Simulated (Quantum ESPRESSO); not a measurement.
MgS, space group F-43m: vibrational modes at Γ.

Method: DFT LDA, scalar-relativistic, plane waves, PseudoDojo norm-conserving pseudopotentials (Quantum ESPRESSO 7.5). Settings: cutoff 92 Ry, 8×8×8 k-mesh, fixed occupations, acoustic sum rule “simple”.

Unit eigenvectors of the mass-weighted matrix after the sum rule; no LO-TO term. The modes at Γ (shares of kinetic energy by element, %):

```csv
mode,frequency (cm⁻¹),symmetry,Mg %,S %
1,0.0,acoustic,43,57
2,0.0,acoustic,43,57
3,0.0,acoustic,43,57
4,343.3,T2,57,43
5,343.3,T2,57,43
6,343.3,T2,57,43
```

Displacements in mode 5 (343.3 cm⁻¹), the largest set to 1:
```
Mg1  0.00  0.00  1.00
S2   0.00  0.00 -0.76
```

What does this show?

The highest mode in this list at Γ, 343.3 cm⁻¹, has its largest share on Mg (57 % of the kinetic energy). 2 atoms give 6 modes, of which three are translations at zero and 3 are optical. In the optical mode the centre of mass rests, so Mg takes the share M(S)/(M(Mg) + M(S)) = 57 % of the kinetic energy.

Measured cost of this study's runs, whether or not they are used above (LDA, MgS, 2 atoms, k-mesh 8×8×8, cutoff 92 Ry), on shared hosts:

| program | run | hardware | wall time |
| --- | --- | --- | --- |
| Quantum ESPRESSO's pw.x | SCF | 4 MPI ranks of Intel Xeon Platinum 8375C at 2.90GHz (Ice Lake) | 7.4 s |
| Quantum ESPRESSO's ph.x | phonons by linear response | 4 MPI ranks of Intel Xeon Platinum 8375C at 2.90GHz (Ice Lake) | 1.9 min |
| Quantum ESPRESSO's dynmat.x | zone-centre modes, IR and Raman | 1 thread of Intel Xeon Platinum 8375C at 2.90GHz (Ice Lake) | 0.59 s |

Each time is that of one step. Some steps read the files of earlier runs, which need not all be listed here.

[Host names and launcher messages were left out of these logs when they were recorded.]

[Logs are printed without paths, hosts, clocks, repeated set-up lines and the standing remarks that a program may print on its own settings, such as how far it seeks lower states.]

[Hosts, paths, dates, database ids (printed as entryN), source tags and the programs' standing remarks are cut or masked in the printed files.]
